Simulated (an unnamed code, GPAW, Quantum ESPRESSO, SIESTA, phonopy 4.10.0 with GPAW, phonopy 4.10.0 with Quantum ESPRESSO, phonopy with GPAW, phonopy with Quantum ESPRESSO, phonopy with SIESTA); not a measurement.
## GaN (P6_3mc): zone-centre modes from displaced atoms

Wanted: relaxed cell and Γ modes of GaN (P6_3mc), from more than one program.

Calculated with Quantum ESPRESSO 7.5; DFT LDA, scalar-relativistic, plane waves, JTH PAW pseudopotentials (first level).

This is a report of a sequence of runs, with most program output left out.

The database entry behind the starting cell differs from later determinations by our own check (about 0.3 % short, ideal inner coordinate), so it need not match the best structure at ambient conditions.

## (1) The structure

Symmetry: P6_3mc, No. 186, hexagonal system. The conventional cell has a = 3.180 Å, b = 3.180 Å, c = 5.166 Å, α = 90.00°, β = 90.00°, γ = 120.00°. Nearest to Ga lie 4 N at 1.94 to 1.95 Å. N has 4 Ga at 1.94 to 1.95 Å nearest. Farther neighbours and most contacts between anions are not listed.

## (2) A probe with smearing

A cheap run with smearing and empty bands tells whether the crystal has a gap, which sets the smearing width and the k meshes later on.

This step: DFT LDA, scalar-relativistic, plane waves, PAW; PAW set soft_1 (unnamed code).

Input file input.yaml:

```yaml
crystal:
  lattice:
    - [3.18, 0.0, 0.0]
    - [-1.59, 2.753960784, 0.0]
    - [0.0, 0.0, 5.166]
  atoms:
    - { symbol: Ga, position: [0.3333333333, 0.6666666667, 0.0] }
    - { symbol: Ga, position: [0.6666666667, 0.3333333333, 0.5] }
    - { symbol: "N", position: [0.3333333333, 0.6666666667, 0.375] }
    - { symbol: "N", position: [0.6666666667, 0.3333333333, 0.875] }
kpoints:
  mp_grid: { grid: [6, 6, 4] }
hamiltonian:
  xc: lda
  pseudopotentials: { kind: paw, paw: { folder: soft_1 }, xc_functional: pbe }
scf:
  occupations: { method: gaussian, width: 0.1 }
output:
  forces: true
  stress: true
  eigenvalues: true
```

On the command line:

```
dft run input.yaml --threads 4 --pin off --max-ram 9216MiB --backend cpu --events-out ev --progress --plain --runs-dir out
```

Run time: 1.3 s. Hardware: 4 threads of Arm Neoverse V2, shared host; peak memory 0.31 GiB.

Worked out from the results:

- pressure: -4.497 GPa
- gap on the k-mesh: 1.976 eV
- volume per atom: 11.31 Å³

A gap of 2.0 eV opens on this mesh, so the crystal is taken as an insulator; the start stands at -4.5 GPa.

## (3) The level's own cell, Quantum ESPRESSO LDA

A level has its own equilibrium cell, which is sought here; levels that aren't relaxed below take the first one's cell. Plane waves with JTH PAW potentials: the basis doesn't move with the atoms and converges with the cutoff.

This step: DFT LDA, scalar-relativistic, plane waves, JTH PAW pseudopotentials (Quantum ESPRESSO 7.5).

Input file relax.py:

```python
import os
import numpy as np
from ase.io import read, write
from ase.calculators.espresso import Espresso, EspressoProfile
from ase.constraints import FixSymmetry
from ase.optimize import BFGS
from ase.filters import FrechetCellFilter

def calculator(label):
    return Espresso(profile=EspressoProfile(command='mpirun -n 4 pw.x -nk 4', pseudo_dir=os.path.abspath('pseudo')), directory=label,
                    pseudopotentials={'Ga': 'Ga.upf', 'N': 'N.upf'}, kpts=(9, 9, 6),
                    input_data=dict(ecutwfc=68.0, ecutrho=340.0, occupations='smearing', smearing='gaussian', degauss=0.002, conv_thr=1e-10,
                                    mixing_beta=0.7, electron_maxstep=200, tprnfor=True, tstress=True))

atoms = read('POSCAR')
atoms.set_constraint(FixSymmetry(atoms, symprec=1e-3))
atoms.calc = calculator('relax')
opt = BFGS(FrechetCellFilter(atoms), trajectory='relax.traj')
if not opt.run(fmax=0.002, steps=80):
    raise RuntimeError('relaxation not converged')
print('cell', atoms.cell.cellpar().round(4), 'volume per atom', round(atoms.get_volume() / len(atoms), 4))
```

Input file POSCAR:

```
Ga N 
 1.0000000000000000
     3.1800000000000002    0.0000000000000000    0.0000000000000000
    -1.5900000000000001    2.7539607840000002    0.0000000000000000
     0.0000000000000000    0.0000000000000000    5.1660000000000004
 Ga  N  
   2   2
Direct
  0.3333333332999999  0.6666666666999999  0.0000000000000000
  0.6666666667000001  0.3333333333000000  0.5000000000000000
  0.3333333332999999  0.6666666666999999  0.3750000000000000
  0.6666666667000001  0.3333333333000000  0.8750000000000001
```

On the command line:

```
python relax.py
```

The steps of the relaxation:

| step | energy less that of the first step (eV) | largest force (eV/Å) | volume (Å³) |
| --- | --- | --- | --- |
| 1 | 0.0000 | 0.1258 | 45.24 |
| 2 | -0.0046 | 0.0769 | 45.09 |
| 3 | -0.0137 | 0.0985 | 44.37 |
| 4 | -0.0142 | 0.0736 | 44.32 |
| 5 | -0.0146 | 0.0002 | 44.21 |
| 6 | -0.0146 | 0.0017 | 44.21 |
| 7 | -0.0146 | 0.0060 | 44.21 |
| 8 | -0.0146 | 0.0039 | 44.21 |
| 9 | -0.0146 | 0.0008 | 44.22 |

| conventional cell, symmetrised | before | after | change |
| --- | --- | --- | --- |
| a (Å) | 3.180 | 3.152 | -0.9 % |
| b (Å) | 3.180 | 3.152 | -0.9 % |
| c (Å) | 5.166 | 5.139 | -0.5 % |
| volume (Å³/atom) | 11.31 | 11.05 | -2.3 % |

Final coordinates:

```
CELL_PARAMETERS angstrom
3.15194 0.00000 0.00000
-1.57597 2.72966 0.00000
0.00000 0.00000 5.13910
ATOMIC_POSITIONS crystal
Ga 0.33333 0.66667 0.99931
Ga 0.66667 0.33333 0.49931
N 0.33333 0.66667 0.37569
N 0.66667 0.33333 0.87569
```

Numbers from this step:

- volume per atom: 11.05 Å³

The cutoff is raised for this step, since the stress converges more slowly than the forces and a low one would shrink the cell.

## (4) Forces on displaced atoms, Quantum ESPRESSO LDA (own cell)

At the zone centre all cells move alike, so single atoms of the unit cell are moved, by 0.02 Å along the few directions that symmetry leaves unlike.

Input file forces.py:

```python
import os
import numpy as np
from ase.io import read, write
from ase.calculators.espresso import Espresso, EspressoProfile
from glob import glob

def calculator(label):
    return Espresso(profile=EspressoProfile(command='mpirun -n 4 pw.x -nk 4', pseudo_dir=os.path.abspath('pseudo')), directory=label,
                    pseudopotentials={'Ga': 'Ga.upf', 'N': 'N.upf'}, kpts=(9, 9, 6),
                    input_data=dict(ecutwfc=50.0, ecutrho=250.0, occupations='smearing', smearing='gaussian', degauss=0.002, conv_thr=1e-10,
                                    mixing_beta=0.7, electron_maxstep=200, tprnfor=True, tstress=False))

forces = []
for name in sorted(glob('POSCAR-*')):
    atoms = read(name, format='vasp')
    atoms.calc = calculator(name.replace('POSCAR', 'disp'))
    forces.append(atoms.get_forces())
    print(name, 'energy', round(atoms.get_potential_energy(), 6), 'eV  largest force', round(float(abs(forces[-1]).max()), 5), 'eV/A', flush=True)
np.save('forces.npy', np.array(forces))
```

Input file POSCAR:

```
Ga N 
 1.0000000000000000
     3.1519407976763700    0.0000000000000000    0.0000000000000000
    -1.5759703988381850    2.7296608020123241    0.0000000000000000
     0.0000000000000000    0.0000000000000000    5.1390982000000003
 Ga  N  
   2   2
Direct
  0.3333333333333333  0.6666666666666666 -0.0006948000000000
  0.6666666666666666  0.3333333333333333  0.4993052000000000
  0.3333333333333333  0.6666666666666666  0.3756948000000000
  0.6666666666666666  0.3333333333333333  0.8756948000000000
```

Input file displace.py:

```python
import phonopy
from phonopy.interface.calculator import read_crystal_structure, write_supercells_with_displacements

cell, info = read_crystal_structure('POSCAR', interface_mode='vasp')
ph = phonopy.Phonopy(cell, supercell_matrix=[1, 1, 1], primitive_matrix='P')
ph.generate_displacements(distance=0.02)
write_supercells_with_displacements('vasp', ph.supercell, ph.supercells_with_displacements)
ph.save('phonopy_disp.yaml')
print(len(ph.supercells_with_displacements), 'displaced supercells of', len(ph.supercell), 'atoms')
```

On the command line:

```
python displace.py
python forces.py
```

The largest force components lie between 0.31 and 0.36 eV/Å. The forces are taken at 50 Ry, well under the cutoff of the relaxation, so they carry a larger basis error.

## (5) From forces to phonons, Quantum ESPRESSO LDA (own cell)

Forces over shifts give the constants, symmetry fills in the rest, and the drift of the forces is removed so that the acoustic modes vanish at Γ.

Input file phonons.py:

```python
import numpy as np
import phonopy

ph = phonopy.load('phonopy_disp.yaml', produce_fc=False, is_nac=False)
f = np.load('forces.npy')
ph.forces = f - f.mean(axis=1, keepdims=True)
ph.produce_force_constants()
ph.symmetrize_force_constants()
ph.run_qpoints([[0, 0, 0]])
print('THz', np.round(ph.qpoints.frequencies[0], 3))
ph.set_irreps([0, 0, 0], degeneracy_tolerance=0.05)
ph.show_irreps()
```

On the command line:

```
python phonons.py
```

Worked out from the results:

```
highest optical zone-centre mode (no LO-TO term) : 699.6 cm⁻¹
lowest optical zone-centre mode                  : 139.5 cm⁻¹
```

No LO-TO term; unit eigenvectors of the mass-weighted matrix. The modes at Γ (shares of kinetic energy by element, %):

| mode | frequency (cm⁻¹) | Ga % | N % |
| --- | --- | --- | --- |
| 1 | 0.0 | 83 | 17 |
| 2 | 0.0 | 83 | 17 |
| 3 | 0.0 | 83 | 17 |
| 4 | 139.5 | 88 | 12 |
| 5 | 139.5 | 88 | 12 |
| 6 | 336.8 | 100 | 0 |
| 7 | 539.2 | 17 | 83 |
| 8 | 561.0 | 17 | 83 |
| 9 | 561.0 | 17 | 83 |
| 10 | 570.6 | 12 | 88 |
| 11 | 570.6 | 12 | 88 |
| 12 | 699.6 | 0 | 100 |

Displacements in mode 5 (139.5 cm⁻¹), the largest set to 1:
```
Ga1  0.14  1.00  0.00
Ga2 -0.14 -1.00  0.00
N3  -0.12 -0.82  0.00
N4   0.12  0.82  0.00
```

Displacements in mode 11 (570.6 cm⁻¹), the largest set to 1:
```
Ga1  0.17 -0.01  0.00
Ga2 -0.17  0.01  0.00
N3   1.00 -0.03  0.00
N4  -1.00  0.03  0.00
```

The lowest optical mode at Γ lies at 139 cm⁻¹.

## (6) Relaxing the cell, GPAW LDA

A level has its own equilibrium cell, which is sought here; levels that aren't relaxed below take the first one's cell. Plane waves don't move with the atoms and converge with the cutoff; the PAW setups add fixed atomic parts.

This step: DFT LDA, scalar-relativistic, plane waves, GPAW PAW setups (GPAW 26.7.0).

Input file relax.py:

```python
import os
import numpy as np
from ase.io import read, write
from gpaw import GPAW, PW, FermiDirac
from ase.constraints import FixSymmetry
from ase.optimize import BFGS
from ase.filters import FrechetCellFilter

def calculator(label):
    return GPAW(mode=PW(850), xc='LDA', kpts={'size': (9, 9, 6), 'gamma': True}, occupations=FermiDirac(0.01),
                convergence={'forces': 1e-4, 'density': 1e-7}, maxiter=200, txt=label + '.txt')

atoms = read('POSCAR')
atoms.set_constraint(FixSymmetry(atoms, symprec=1e-3))
atoms.calc = calculator('relax')
opt = BFGS(FrechetCellFilter(atoms), trajectory='relax.traj')
if not opt.run(fmax=0.002, steps=80):
    raise RuntimeError('relaxation not converged')
print('cell', atoms.cell.cellpar().round(4), 'volume per atom', round(atoms.get_volume() / len(atoms), 4))
```

POSCAR is that of step 4.

On the command line:

```
mpirun -n 4 gpaw python relax.py
```

Relaxation path:

| step | energy less that of the first step (eV) | largest force (eV/Å) | volume (Å³) |
| --- | --- | --- | --- |
| 1 | 0.0000 | 0.0043 | 44.22 |
| 2 | -0.0165 | 0.0024 | 44.52 |
| 3 | -0.0524 | 0.0141 | 45.91 |
| 4 | -0.0526 | 0.0092 | 45.98 |
| 5 | -0.0527 | 0.0058 | 45.99 |
| 6 | -0.0527 | 0.0030 | 45.99 |
| 7 | -0.0527 | 0.0058 | 45.99 |
| 8 | -0.0527 | 0.0060 | 45.98 |
| 9 | -0.0527 | 0.0030 | 45.98 |
| 10 | -0.0527 | 0.0009 | 45.98 |

| conventional cell, symmetrised | before | after | change |
| --- | --- | --- | --- |
| a (Å) | 3.152 | 3.196 | +1.4 % |
| b (Å) | 3.152 | 3.196 | +1.4 % |
| c (Å) | 5.139 | 5.200 | +1.2 % |
| volume (Å³/atom) | 11.05 | 11.50 | +4.0 % |

Final coordinates:

```
CELL_PARAMETERS angstrom
3.19555 0.00000 0.00000
-1.59777 2.76742 0.00000
0.00000 0.00000 5.19971
ATOMIC_POSITIONS crystal
Ga 0.33333 0.66667 0.99909
Ga 0.66667 0.33333 0.49909
N 0.33333 0.66667 0.37591
N 0.66667 0.33333 0.87591
```

Worked out from the results:

| Item | Value |
| --- | --- |
| volume per atom | 11.50 Å³ |

Its volume is 4.0 % above that of the first level. The cutoff is raised for this step, since the stress converges more slowly than the forces and a low one would shrink the cell.

## (7) Displaced cells, GPAW LDA (own cell)

Input file forces.py:

```python
import os
import numpy as np
from ase.io import read, write
from gpaw import GPAW, PW, FermiDirac
from glob import glob
from ase.parallel import parprint, world

def calculator(label):
    return GPAW(mode=PW(650), xc='LDA', kpts={'size': (9, 9, 6), 'gamma': True}, occupations=FermiDirac(0.01),
                convergence={'forces': 1e-4, 'density': 1e-7}, maxiter=200, txt=label + '.txt')

forces = []
for name in sorted(glob('POSCAR-*')):
    atoms = read(name, format='vasp')
    atoms.calc = calculator(name.replace('POSCAR', 'disp'))
    forces.append(atoms.get_forces())
    parprint(name, 'energy', round(atoms.get_potential_energy(), 6), 'eV  largest force', round(float(abs(forces[-1]).max()), 5), 'eV/A', flush=True)
if world.rank == 0:
    np.save('forces.npy', np.array(forces))
```

Input file POSCAR:

```
Ga N 
 1.0000000000000000
     3.1955471687120998    0.0000000000000000    0.0000000000000000
    -1.5977735843560501    2.7674250270961163    0.0000000000000000
     0.0000000000000000    0.0000000000000000    5.1997055000000003
 Ga  N  
   2   2
Direct
  0.3333333333333333  0.6666666666666666 -0.0009108000000000
  0.6666666666666665  0.3333333333333333  0.4990892000000000
  0.3333333333333333  0.6666666666666666  0.3759108000000000
  0.6666666666666665  0.3333333333333333  0.8759107999999999
```

displace.py is that of step 4.

On the command line:

```
python displace.py
mpirun -n 4 gpaw python forces.py
```

Numbers from this step:

| Quantity | Value |
| --- | --- |
| net force left over, by displaced cell | 2.60e-4, 2.70e-4, 5.70e-4, 1.00e-4 eV/Å |

The largest force components lie between 0.34 and 0.40 eV/Å. The forces are taken at 650 eV, well under the cutoff of the relaxation, so they carry a larger basis error.

## (8) Force constants by phonopy, GPAW LDA (own cell)

phonons.py is that of step 5.

On the command line:

```
python phonons.py
```

Worked out from the results:

```yaml
highest_optical_zone_centre_mode_no_lo_to_term: 724 cm⁻¹
lowest_optical_zone_centre_mode: 136.8 cm⁻¹
```

No LO-TO term; unit eigenvectors of the mass-weighted matrix. Modes at Γ, with each element's share of the kinetic energy:

| mode | frequency (cm⁻¹) | Ga % | N % |
| --- | --- | --- | --- |
| 1 | 0.0 | 83 | 17 |
| 2 | 0.0 | 83 | 17 |
| 3 | 0.0 | 83 | 17 |
| 4 | 136.8 | 87 | 13 |
| 5 | 136.8 | 87 | 13 |
| 6 | 345.6 | 99 | 1 |
| 7 | 578.1 | 17 | 83 |
| 8 | 601.0 | 17 | 83 |
| 9 | 601.0 | 17 | 83 |
| 10 | 608.5 | 13 | 87 |
| 11 | 608.5 | 13 | 87 |
| 12 | 724.0 | 1 | 99 |

The highest optical mode goes from 700 cm⁻¹ in the first level to 724 cm⁻¹, in a cell 4.0 % larger.

## (9) The two compared: Quantum ESPRESSO LDA JTH PAW 50 (own cell) and GPAW LDA 650 (own cell)

Modes are matched by rank at each shared wavevector, so modes of unlike symmetry can be paired where their order differs.

Numbers from this step:

- root-mean-square difference: 30.34 cm⁻¹
- largest difference: 40.06 cm⁻¹

Mode numbers are those of the first run; the acoustic modes at Γ are left out. Frequencies side by side, by row:

| q (reciprocal lattice) | mode | Quantum ESPRESSO LDA JTH PAW 50 (own cell) (cm⁻¹) | GPAW LDA 650 (own cell) (cm⁻¹) |
| --- | --- | --- | --- |
| 0 0 0 | 4 | 139.5 | 136.8 |
| 0 0 0 | 5 | 139.5 | 136.8 |
| 0 0 0 | 6 | 336.8 | 345.6 |
| 0 0 0 | 7 | 539.2 | 578.1 |
| 0 0 0 | 8 | 561 | 601 |
| 0 0 0 | 9 | 561 | 601 |
| 0 0 0 | 10 | 570.6 | 608.5 |
| 0 0 0 | 11 | 570.6 | 608.5 |
| 0 0 0 | 12 | 699.6 | 724 |

The largest difference on the solved modes is 40.1 cm⁻¹, 5.7 % of the first level's highest frequency, between 561 and 601 cm⁻¹ as paired by rank.

## (10) The level's own cell, SIESTA LDA DZP

A level has its own equilibrium cell, which is sought here; levels that aren't relaxed below take the first one's cell. Strictly confined atomic orbitals (DZP) keep the basis small; forces then carry an error of the basis and a ripple from the real-space grid.

This step: DFT LDA, numerical atomic orbitals (DZP), PseudoDojo norm-conserving pseudopotentials converted to PSML (SIESTA 5.4.2).

Input file relax.py:

```python
import os
import numpy as np
from ase.io import read, write
from ase.units import Rydberg
from ase.calculators.siesta import Siesta
from ase.calculators.siesta.parameters import Species
from ase.constraints import FixSymmetry
from ase.optimize import BFGS
from ase.filters import FrechetCellFilter

def calculator(label):
    return Siesta(label='siesta', directory=label, command='mpirun -n 4 siesta < PREFIX.fdf > PREFIX.out', xc='PW92', basis_set='DZP',
                  energy_shift=0.005 * Rydberg, mesh_cutoff=800 * Rydberg, spin='non-polarized', pseudo_path=os.path.abspath('pseudo'), symlink_pseudos=True,
                  species=[Species(symbol=e, basis_set='DZP', pseudopotential=e + '.psml') for e in ['Ga', 'N']],
                  fdf_arguments={'kgrid.MonkhorstPack': ['9 0 0 0.0', '0 9 0 0.0', '0 0 6 0.0'], 'SCF.DM.Tolerance': 1e-6, 'MaxSCFIterations': 200, 'SCF.MustConverge': True,
                                 'ElectronicTemperature': '0.01 eV', 'SCF.Mixer.Weight': 0.2, 'SCF.Mixer.History': 8, 'Diag.ParallelOverK': True,
                                 'Grid.CellSampling': ['0.5 0.5 0.0', '0.5 0.0 0.5', '0.0 0.5 0.5']})

atoms = read('POSCAR')
atoms.set_constraint(FixSymmetry(atoms, symprec=1e-3))
atoms.calc = calculator('relax')
opt = BFGS(FrechetCellFilter(atoms), trajectory='relax.traj')
if not opt.run(fmax=0.002, steps=80):
    raise RuntimeError('relaxation not converged')
print('cell', atoms.cell.cellpar().round(4), 'volume per atom', round(atoms.get_volume() / len(atoms), 4))
```

Input file POSCAR:

```
Ga N 
 1.0000000000000000
     3.1519407976763700    0.0000000000000000    0.0000000000000000
    -1.5759703988381850    2.7296608020123241    0.0000000000000000
     0.0000000000000000    0.0000000000000000    5.1390982000000003
 Ga  N  
   2   2
Direct
  0.3333333333333333  0.6666666666666666 -0.0006948000000000
  0.6666666666666666  0.3333333333333333  0.4993052000000000
  0.3333333333333333  0.6666666666666666  0.3756948000000000
  0.6666666666666666  0.3333333333333333  0.8756948000000000
```

On the command line:

```
python relax.py
```

The steps of the relaxation:

| step | energy less that of the first step (eV) | largest force (eV/Å) | volume (Å³) |
| --- | --- | --- | --- |
| 1 | 0.0000 | 0.0031 | 44.22 |
| 2 | -0.0017 | 0.0016 | 44.31 |
| 3 | -0.0062 | 0.0041 | 44.87 |
| 4 | -0.0062 | 0.0029 | 44.88 |
| 5 | -0.0062 | 0.0018 | 44.88 |
| 6 | -0.0062 | 0.0011 | 44.88 |
| 7 | -0.0062 | 0.0019 | 44.88 |
| 8 | -0.0062 | 0.0019 | 44.88 |

| conventional cell, symmetrised | before | after | change |
| --- | --- | --- | --- |
| a (Å) | 3.152 | 3.168 | +0.5 % |
| b (Å) | 3.152 | 3.168 | +0.5 % |
| c (Å) | 5.139 | 5.165 | +0.5 % |
| volume (Å³/atom) | 11.05 | 11.22 | +1.5 % |

The relaxed structure:

```
Ga N
1.0
     3.16762    0.00000    0.00000
    -1.58381    2.74324    0.00000
     0.00000    0.00000    5.16507
Ga N
2 2
Direct
  0.33333 0.66667 0.99930
  0.66667 0.33333 0.49930
  0.33333 0.66667 0.37573
  0.66667 0.33333 0.87573
```

Worked out from the results:

```
volume per atom : 11.22 Å³
```

Its volume is 1.5 % above that of the first level.

[end of part 1 of 2]

[Host names and launcher messages were left out of these logs when they were recorded.]

[Logs are printed without paths, hosts, clocks, repeated set-up lines and the standing remarks that a program may print on its own settings, such as how far it seeks lower states.]

[Hosts, paths, dates, database ids (printed as entryN), source tags and the programs' standing remarks are cut or masked in the printed files.]
